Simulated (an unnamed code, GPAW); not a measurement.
# Polarisability and absorbance of two-dimensional InS (model structure), part 2 of 2

A sheet has no bulk dielectric constant, so the results for InS (model structure) are given per area. The cell was made here by substitution or stacking, whether or not such a phase is known. The cell is first relaxed with the unnamed code.

GPAW 26.7.0; DFT, LDA, plane-wave PAW (GPAW data sets), scalar-relativistic, RPA, optical limit.

So far: Set-up; Relaxation.

### Step 3. Ground state

The self-consistent density comes first; it also tells whether there is a gap, which decides the occupations and the need for a Drude term.

This step: DFT, LDA, plane-wave PAW (GPAW data sets), scalar-relativistic, ground state (GPAW 26.7.0).

The cell differs from the one that the last finished run ended in (c 33.659 → 20.567 Å).

gs.py

```python
from ase import Atoms
from ase.dft.bandgap import bandgap
from gpaw import GPAW, PW, FermiDirac

atoms = Atoms(['In', 'In', 'S', 'S'],
              cell=[[3.810274882502, -0.000000002864, 0.000000000000],
                    [1.905137443732, 3.299794842216, 0.000000000000],
                    [0.000000000000, 0.000000000000, 20.567396310000]],
              scaled_positions=[[0.666666666667, 0.666666666667, 0.566597484100],
                                [0.666666666667, 0.666666666667, 0.433402515900],
                                [1.000000000000, 1.000000000000, 0.623927619700],
                                [0.333333333333, 0.333333333333, 0.376072380300]],
              pbc=[True, True, False])
atoms.calc = GPAW(mode=PW(400), xc='LDA', kpts={'size': (7, 7, 1), 'gamma': True},
                  occupations=FermiDirac(0.05), maxiter=150, txt='gs.txt')
print('energy (eV)', atoms.get_potential_energy())
print('Fermi level (eV)', atoms.calc.get_fermi_level())
print('valence electrons', atoms.calc.get_number_of_electrons())
print('gap (eV)', bandgap(atoms.calc, output=None)[0])
print('direct gap (eV)', bandgap(atoms.calc, direct=True, output=None)[0])
atoms.calc.write('gs.gpw')
```

The run is started by

```sh
OMP_NUM_THREADS=1 python gs.py
```

Numbers of over 12 decimals in the logs are rounded to 6 here.

What it wrote:

```text
__  _  _
 | _ |_)|_||  |
 |__||  | ||/\| - 26.7.0

Versions:
  Python: 3.12.14
  ASE:    3.29.0
  Numpy:  2.5.5
  Scipy:  1.18.1
  Libxc:  7.0.0

Input parameters:
  mode=PW(ecut=400.0),
  kpts=MonkhorstPack(size=(7, 7, 1), gamma=True),
  maxiter=150,
  occupations=Occupations(name='fermi-dirac', width=0.05, fixmagmom=False),
  xc=XC(name='LDA')

Diagonalizing LCAO Hamiltonian
Converting LCAO to pw mode

                  S

             In

             In

       S

Atoms  # Å, Bohr magnetons
|   | symbol |        x |        y |         z |    initial magnetic moments |
| 0 |     In | 3.810275 | 2.199863 | 11.653435 | ( 0.0000,  0.0000,  0.0000) |
| 1 |     In | 3.810275 | 2.199863 |  8.913961 | ( 0.0000,  0.0000,  0.0000) |
| 2 |      S | 5.715412 | 3.299795 | 12.832567 | ( 0.0000,  0.0000,  0.0000) |
| 3 |      S | 1.905137 | 1.099932 |  7.734830 | ( 0.0000,  0.0000,  0.0000) |

Unit cell  # Å
| periodic |        x |         y |         z |   lengths |    angles |
|      yes | 3.810275 | -0.000000 |  0.000000 |  3.810275 | 90.000000 |
|      yes | 1.905137 |  3.299795 |  0.000000 |  3.810275 | 90.000000 |
|       no | 0.000000 |  0.000000 | 20.567396 | 20.567396 | 60.000000 |

Number of symmetries: 6
Symmetry operations  # r_c * U_cc + t_c -> r_c
|   | kind |            matrix            |
| 0 |  E   |  1, 0, 0,  0, 1, 0,  0, 0, 1 |
| 1 |  σ   |  1,-1, 0,  0,-1, 0,  0, 0, 1 |
| 2 |  σ   |  0, 1, 0,  1, 0, 0,  0, 0, 1 |
| 3 |  C3  |  0,-1, 0,  1,-1, 0,  0, 0, 1 |
| 4 |  C3  | -1, 1, 0, -1, 0, 0,  0, 0, 1 |
| 5 |  σ   | -1, 0, 0, -1, 1, 0,  0, 0, 1 |

BZ-sampling:
  Number of BZ points: 49
  Number of IBZ points: 8

  Monkhorst-Pack size: [7, 7, 1]
  Monkhorst-Pack shift: [0, 0, 0]

K-points  # in reciprocal-cell coordinates
|   |                                coordinates |     weight |
| 0 | (  0.00000000,   0.00000000,   0.00000000) | 0.02040816 |
| 1 | (  0.14285714,   0.14285714,   0.00000000) | 0.12244898 |
| 2 | (  0.28571429,   0.14285714,   0.00000000) | 0.12244898 |
| 3 | (  0.28571429,   0.28571429,   0.00000000) | 0.12244898 |
| 4 | (  0.42857143,  -0.28571429,   0.00000000) | 0.12244898 |
| 5 | (  0.42857143,  -0.14285714,   0.00000000) | 0.12244898 |
| 6 | (  0.42857143,   0.28571429,   0.00000000) | 0.24489796 |
| 7 | (  0.42857143,   0.42857143,   0.00000000) | 0.12244898 |

Plane wave coefficients: 4714
Cutoff: 400.0 eV

Spin-components: 1 (collinear spins)
Bands:           26
Projectors:      22
Spin-degeneracy: 2
Datatype:        complex128

Parallelization:
  kpt:    1
  domain: 1
  band:   1

Density:
  Valence electrons: 38.0
  Components: 1
  Grid points: [18 18 96]
  Charge: 0.0  # |e|

Potential:
  Grid points: [18 18 96]

species:
  In:
    name:    Indium
    id:
    Z:       49.0
    valence: 13
    core:    36
    charge:  0.0  # [|e|]
    compensation charges:
      type: gauss
      rc: 0.36  # [Å]
      lmax: 2
    cutoffs:
      filter: 2.09  # [Å]
      core: 2.48  # [Å]
    projectors
    | kind |    occ | energy [eV] | rcut [Å] |
    |   5s |  2.000 |      -8.474 |    1.185 |
    |   5p |  1.000 |      -2.700 |    1.244 |
    |   4d | 10.000 |     -18.723 |    1.148 |
    |    s |        |      18.738 |    1.185 |
    |    p |        |      24.512 |    1.244 |
    |    d |        |       8.489 |    1.148 |

    Using partial waves for In as LCAO basis

  S:
    name:    Sulfur
    id:
    Z:       16.0
    valence: 6
    core:    10
    charge:  0.0  # [|e|]
    compensation charges:
      type: gauss
      rc: 0.24  # [Å]
      lmax: 2
    cutoffs:
      filter: 1.77  # [Å]
      core: 1.66  # [Å]
    projectors
    | kind |    occ | energy [eV] | rcut [Å] |
    |   3s |  2.000 |     -17.278 |    0.974 |
    |   3p |  4.000 |      -7.106 |    0.979 |
    |    s |        |       9.933 |    0.974 |
    |    p |        |      20.105 |    0.979 |
    |    d |        |       0.000 |    0.900 |

    Using partial waves for S as LCAO basis

Reference energy: -341317.748730  # eV

eigensolver:
  PPCG
  Converge bands: occupied
  niter=2

density mixing:
  MSR1-Mixer
  Pratt-step length: 0.05
  Maximum mixing coefficient: 0.75
  Old densities: 10
  SVD Regularization: 0.005
  Good broyden scale: 1.0
  Trust region scale: 1.0
  Backstep threshold: 4.0
  History deletion threshold: 6.0
  Fourier metric: weight=20.0, sigma=0.015

occupation numbers:
  Fermi-Dirac:
    width: 0.0500  # eV

poisson solver:
  ecut: 3200.0  # eV

xc functional:
  name: None

convergence criteria:
- Maximum [total energy] change in last 3 cyles: 0.0005 eV / valence electron
- Maximum integral of absolute [dens]ity change: 0.0001 electrons / valence electron
- Maximum integral of absolute [eigenst]ate change: 4e-08 eV^2 / valence electron
maximum number of iterations: 150

SCF iterations
|iter     |      energy | eigst |  dens |
|iter:   1||  -18.594537 | -0.26 |       |
|iter:   2||  -18.440666 | -1.75 | -1.18 |
|iter:   3||  -17.953601 | -1.72 | -1.23 |
|iter:   4||  -17.905981 | -2.65 | -1.62 |
|iter:   5||  -17.905853 | -3.20 | -2.06 |
|iter:   6||  -17.902341c| -3.43 | -2.41 |
|iter:   7||  -17.902343c| -4.75 | -3.16 |
|iter:   8||  -17.902347c| -6.00 | -3.81 |
|iter:   9||  -17.902348c| -6.66 | -4.21c|
|iter:  10||  -17.902348c| -7.61c| -4.83c|

Converged in 10 steps
Energy contributions relative to reference atoms: (reference = -341317.748730)

Energy contributions:
  Kinetic:          41.748997
  Coulomb:         -39.362370
  Zero:              0.638358
  External:          0.000000
  Xc:              -20.927332
  Entropy:          -0.000000
  Spinorbit:         0.000000
  ----------------------------
  Free energy:     -17.902348
  Extrapolated:    -17.902348

dipole moment: (-15.118160, -8.728473, 0.000000)  # |e|*Ang

Fermi level: -1.473
Eigenvalues  # (at kpt = [0.000, 0.000, 0.000])
| band index |      eig [eV] | occ [0-2] |
|          0 |       -16.310 |     2.000 |
|        ... |               |           |
|         11 |       -14.774 |     2.000 |
|         12 |        -7.954 |     2.000 |
|         13 |        -5.436 |     2.000 |
|         14 |        -3.145 |     2.000 |
|         15 |        -3.145 |     2.000 |
|         16 |        -3.077 |     2.000 |
|         17 |        -3.077 |     2.000 |
|         18 |        -2.551 |     2.000 |
|         19 |        -0.615 |     0.000 |
|         20 |         0.816 |     0.000 |
|         21 |         3.149 |     0.000 |
|         22 |         3.149 |     0.000 |
|         23 |         3.654 |     0.000 |
|         24 |         4.301 |     0.000 |
|         25 |         4.301 |     0.000 |

Gap: 1.845 eV
Transition (v -> c):
  (s=0, k=1, n=18, [0.14, 0.14, 0.00]) -> (s=0, k=0, n=19, [0.00, 0.00, 0.00])
Direct/indirect transitions are different
Direct gap: 1.936 eV
Transition at: (s=0, k=0, n=18, [0.00, 0.00, 0.00])
vacuum-level: 4.116  # V

--- standard output ---
energy (eV) -17.902348
Fermi level (eV) -1.473379
valence electrons 38.0
gap (eV) 1.844509
direct gap (eV) 1.935597
```

Numbers from this step:

| Item | Value |
| --- | --- |
| energy | -17.90 eV |
| Fermi energy | -1.473 eV |
| gap on the k-mesh | 1.845 eV |
| direct gap on the mesh | 1.936 eV |
| electrons | 38 |

There is a gap, 1.84 eV on this mesh (points off the mesh can give less), so no carriers' term is needed.

### Step 4. Bands for the response

At the fixed density, many empty bands are solved on the mesh of the response, since the spectrum sums over them.

This step: DFT, LDA, plane-wave PAW (GPAW data sets), scalar-relativistic, bands at fixed density (GPAW 26.7.0).

nscf.py

```python
from ase.dft.bandgap import bandgap
from gpaw import GPAW, FermiDirac

calc = GPAW('gs.gpw').fixed_density(kpts={'size': (24, 24, 1), 'gamma': True}, nbands=70, convergence={'bands': 64},
                                    occupations=FermiDirac(0.001), txt='nscf.txt')
print('gap (eV)', bandgap(calc, output=None)[0])
print('direct gap (eV)', bandgap(calc, direct=True, output=None)[0])
print('top band over the Fermi level (eV)', min(calc.get_eigenvalues(kpt=k)[63] for k in range(len(calc.get_ibz_k_points()))) - calc.get_fermi_level())
calc.write('full.gpw', mode='all')
```

The run is started by

```sh
OMP_NUM_THREADS=1 python nscf.py
```

What it wrote:

```text
Diagonalizing LCAO Hamiltonian
Converting LCAO to pw mode
convergence criteria:
- Maximum integral of absolute [eigenst]ate change: 4e-08 eV^2 / valence electron
maximum number of iterations: 150

SCF iterations
|iter     |      energy | eigst |  dens |
|iter:   1||             | +3.36 |       |
|iter:   2||             | +2.03 |       |
|iter:   3||             | +1.07 |       |
|iter:   4||             | +0.07 |       |
|iter:   5||             | -0.66 |       |
|iter:   6||             | -1.23 |       |
|iter:   7||             | -1.78 |       |
|iter:   8||             | -2.30 |       |
|iter:   9||             | -2.80 |       |
|iter:  10||             | -3.31 |       |
|iter:  11||             | -3.81 |       |
|iter:  12||             | -4.31 |       |
|iter:  13||             | -4.69 |       |
|iter:  14||             | -5.12 |       |
|iter:  15||             | -5.54 |       |
|iter:  16||             | -6.01 |       |
|iter:  17||             | -6.50 |       |
|iter:  18||             | -6.90 |       |
|iter:  19||             | -7.13 |       |
|iter:  20||             | -7.34 |       |
|iter:  21||             | -7.57c|       |
SCF steps: 21
  __  _  _
 | _ |_)|_||  |
 |__||  | ||/\| - 26.7.0

Versions:
  Python: 3.12.14
  ASE:    3.29.0
  Numpy:  2.5.5
  Scipy:  1.18.1
  Libxc:  7.0.0

Input parameters:
  mode=PW(ecut=400.0),
  convergence={'bands': 64},
  gpts=array([18, 18, 96]),
  kpts=MonkhorstPack(size=(24, 24, 1), gamma=True),
  maxiter=150,
  nbands=70,
  occupations=Occupations(name='fermi-dirac', width=0.001, fixmagmom=False),
  parallel={},
  xc=XC(name='LDA')

--- standard output ---
gap (eV) 1.829354
direct gap (eV) 1.935597
top band over the Fermi level (eV) 18.040752
```

Numbers from this step:

* gap on the k-mesh: 1.829 eV

### Step 5. Dielectric function, RPA

Local fields let the induced charge screen the field inside the cell, which as a rule lowers ε, most along directions where the density is uneven.

This step: DFT, LDA, plane-wave PAW (GPAW data sets), scalar-relativistic, RPA, optical limit (GPAW 26.7.0).

df.py

```python
from gpaw.response.df import DielectricFunction

df = DielectricFunction('full.gpw', frequencies={'type': 'nonlinear', 'domega0': 0.03, 'omega2': 8},
                        ecut=30,
                        eta=0.1,
                        nbands=64,
                        truncation='2D',
                        txt='df.txt')
for direction in ['x', 'z']:
    df.get_polarizability(xc='RPA', direction=direction, filename=f'df_{direction}.csv')
```

The run is started by

```sh
OMP_NUM_THREADS=1 python df.py
```

What it wrote:

```text
Using integrator: PointIntegrator
NonLinearFrequencyDescriptor(from 0.000 to 34.562 eV, 414 points)
Nonperiodic BCs:  [False False  True]
Using integrator: PointIntegrator
NonLinearFrequencyDescriptor(from 0.000 to 34.562 eV, 414 points)
Nonperiodic BCs:  [False False  True]

Calculating chi0 body with:
    Ground state adapter containing:
    Number of spins: 1
    Number of kpoints: 576
    Number of irreducible kpoints: 61
    Number of completely occupied states: 19
    Number of partially occupied states: 19

    Linear response parametrization:
    q_c: [0.0, 0.0, 0.0]
    Number of frequency points: 414
    Planewave cutoff: 30.0
    Number of bands: 64
    Number of planewaves: 97
    Broadening (eta): 0.1

Integrating chi0 body.

Symmetries of q_c:
    Direct symmetries (Uq -> q): 6
    Indirect symmetries (TUq -> q): 6
In total 12 allowed symmetries.

61 groups of equivalent kpoints. 89.409722% reduction.

Integral kind: spectral function

Calculating chi0 optical extensions with:
    Ground state adapter containing:
    Number of spins: 1
    Number of kpoints: 576
    Number of irreducible kpoints: 61
    Number of completely occupied states: 19
    Number of partially occupied states: 19

    Linear response parametrization:
    Number of frequency points: 414
    Planewave cutoff: 30.0
    Number of bands: 64
    Number of planewaves: 97
    Broadening (eta): 0.1
Integrating chi0 head and wings.

Symmetries of q_c:
    Direct symmetries (Uq -> q): 6
    Indirect symmetries (TUq -> q): 6
In total 12 allowed symmetries.

61 groups of equivalent kpoints. 89.409722% reduction.

Integral kind: spectral function wings
```

This step gave:

```
static polarisability along x : 3.671 Å
strongest absorbance peak     : 5.608 eV
peak absorbance               : 23.46 %
```

Some rows of df_x.csv (energy; Re and Im without local fields; Re and Im with them):

```text
0.000000, 4.240400, 0.000000, 3.670734, 0.000000
0.460735, 4.283424, 0.019005, 3.708089, 0.016512
0.943989, 4.430049, 0.043021, 3.835700, 0.037521
1.451455, 4.735468, 0.081526, 4.103208, 0.071772
1.984998, 5.367367, 0.176357, 4.665888, 0.159448
2.546682, 6.726736, 1.372453, 5.874310, 1.366112
3.138794, 6.504199, 3.358607, 5.548952, 2.976426
3.763875, 6.629089, 3.693302, 5.560610, 3.384377
4.424758, 4.985008, 7.195253, 3.378479, 5.836352
5.124608, 2.153676, 7.868075, 1.983252, 5.773458
5.866977, -2.840519, 6.587403, -1.867528, 5.715524
6.655862, -2.349962, 3.191925, -2.046080, 2.751185
7.495775, -1.940084, 2.897898, -1.468696, 2.391095
8.391833, -1.859241, 2.484287, -1.206877, 1.928422
9.349861, -2.021368, 1.591763, -1.339917, 1.600858
10.376517, -1.628081, 0.951086, -1.245535, 1.058750
11.479449, -1.309611, 0.642149, -1.097954, 0.737583
12.667487, -1.011703, 0.358897, -0.912260, 0.394933
13.950874, -0.821370, 0.375481, -0.648912, 0.364295
15.341572, -0.656667, 0.269164, -0.466462, 0.327853
16.853625, -0.549626, 0.268851, -0.419968, 0.374161
```

Values under the direct gap are tails of Lorentzian lines. Absorbance of the free sheet, E ∥ x against photon energy; read off at these points:

| photon energy (eV) | absorbance of the free sheet, E ∥ x (%) |
| --- | --- |
| 0.00 | 0 |
| 0.50 | 0.00574 |
| 1.00 | 0.0258 |
| 1.50 | 0.0729 |
| 2.00 | 0.209 |
| 2.50 | 1.74 |
| 3.00 | 4.40 |
| 3.50 | 6.41 |
| 4.00 | 11.9 |
| 4.20 | 16.5 |
| 4.50 | 15.2 |
| 4.70 | 17.2 |
| 5.00 | 14.8 |
| 5.50 | 21.3 |
| 5.61 | 23.4 |
| 6.00 | 18.2 |
| 6.50 | 11.6 |
| 7.00 | 10.4 |
| 7.50 | 10.2 |
| 8.00 | 9.05 |
| 8.50 | 9.48 |
| 9.00 | 8.54 |
| 9.50 | 8.28 |
| 10.00 | 7.09 |
| 10.50 | 6.59 |
| 11.00 | 7.04 |
| 11.50 | 5.16 |
| 12.00 | 4.44 |
| 12.50 | 3.28 |
| 13.00 | 2.94 |
| 13.50 | 3.25 |
| 14.00 | 3.11 |
| 14.50 | 2.90 |
| 15.00 | 3.08 |
| 15.50 | 3.29 |
| 16.00 | 3.48 |
| 16.50 | 3.62 |
| 17.00 | 3.82 |
| 17.50 | 3.75 |

The Im polarisability per area has structure finer than the step of the table below, so its rows give means over 0.5 eV, whole bins alone (the curve runs from 0 to 17.9 eV). Peaks (eV: height): E ∥ x 4.16: 7.56, 4.70: 7.01, 5.61: 8.78; E ∥ z 14.13: 1.41.

Values under the direct gap are tails of Lorentzian lines. Im polarisability per area against photon energy; means over each step:

| photon energy (eV) | E ∥ x (Å) | E ∥ z (Å) |
| --- | --- | --- |
| 0.5 | 0.0182 | 4.4e-4 |
| 1.0 | 0.0410 | 9.7e-4 |
| 1.5 | 0.0782 | 0.00199 |
| 2.0 | 0.179 | 0.00928 |
| 2.5 | 1.09 | 0.0167 |
| 3.0 | 2.44 | 0.0286 |
| 3.5 | 3.13 | 0.0256 |
| 4.0 | 5.49 | 0.0321 |
| 4.5 | 6.54 | 0.0388 |
| 5.0 | 5.97 | 0.0634 |
| 5.5 | 7.36 | 0.0813 |
| 6.0 | 5.42 | 0.106 |
| 6.5 | 3.14 | 0.153 |
| 7.0 | 2.60 | 0.104 |
| 7.5 | 2.28 | 0.0752 |
| 8.0 | 1.98 | 0.0754 |
| 8.5 | 1.95 | 0.0895 |
| 9.0 | 1.68 | 0.139 |
| 9.5 | 1.51 | 0.236 |
| 10.0 | 1.25 | 0.356 |
| 10.5 | 1.08 | 0.399 |
| 11.0 | 0.998 | 0.481 |
| 11.5 | 0.748 | 0.580 |
| 12.0 | 0.617 | 0.515 |
| 12.5 | 0.439 | 0.559 |
| 13.0 | 0.369 | 0.820 |
| 13.5 | 0.389 | 1.12 |
| 14.0 | 0.361 | 1.34 |
| 14.5 | 0.325 | 1.20 |
| 15.0 | 0.331 | 0.883 |
| 15.5 | 0.341 | 0.517 |
| 16.0 | 0.358 | 0.464 |
| 16.5 | 0.363 | 0.516 |
| 17.0 | 0.367 | 0.489 |
| 17.5 | 0.343 | 0.537 |

Table of Re polarisability per area by photon energy:

```
photon energy (eV)  E ∥ x (Å)  E ∥ z (Å)
               0.0       3.67      0.522
               0.5       3.71      0.523
               1.0       3.86      0.526
               1.5       4.14      0.533
               2.0       4.69      0.545
               2.5       5.86      0.547
               3.0       5.71      0.559
               3.5       6.01      0.551
               4.0       6.67      0.576
               4.5       3.64      0.576
               5.0       1.41      0.614
               5.5       1.66      0.605
               6.0      -2.47      0.625
               6.5      -2.27      0.613
               7.0      -1.77      0.570
               7.5      -1.47      0.599
               8.0      -1.22      0.670
               8.5      -1.20      0.719
               9.0      -1.29      0.815
               9.5      -1.31      0.863
              10.0      -1.22      0.847
              10.5      -1.15      0.778
              11.0      -1.19      0.847
              11.5      -1.10      0.683
              12.0      -1.07      0.691
              12.5     -0.966      0.907
              13.0     -0.778      0.825
              13.5     -0.671      0.840
              14.0     -0.645      0.474
              14.5     -0.574    -0.0440
              15.0     -0.490     -0.274
              15.5     -0.449     -0.157
              16.0     -0.433     0.0990
              16.5     -0.415      0.107
              17.0     -0.429      0.125
              17.5     -0.439      0.176
```

### Step 6. What came out

| Property | Result |
| --- | --- |
| static polarisability along x | 3.67 Å |
| strongest absorbance peak | 5.61 eV |
| peak absorbance | 23.5 % |

**Reading.** At this level (LDA, RPA) the InS sheet has a static in-plane polarisability of 3.67 Å and absorbs 0.5 % of green light at normal incidence. In the base run the highest peak of the absorbance is 23.5 % of normally incident light, at 5.61 eV (E ∥ x, up to 18 eV). On the mesh the gap is 1.83 eV and the least direct gap 1.94 eV, so on this mesh the band edges lie at different points. Excitons and phonon-assisted transitions are missing; LDA gaps are as a rule too small, which pulls the onset down and the polarisability up. Spin-orbit coupling is left out although heavy atoms are present. The sum runs over mesh points, so small or evenly spaced maxima can still be ripples of the mesh. The curves end at 18 eV, about where the summed bands run out. GPAW gives the polarisability directly, with the Coulomb interaction cut off across the sheet.

[Machine, clock and banner lines and Python warnings are left out of the logs.]

[Logs are printed without paths, hosts, clocks, repeated set-up lines and the standing remarks that a program may print on its own settings, such as how far it seeks lower states.]

[Hosts, paths, dates, database ids (printed as entryN), source tags and the programs' standing remarks are cut or masked in the printed files.]
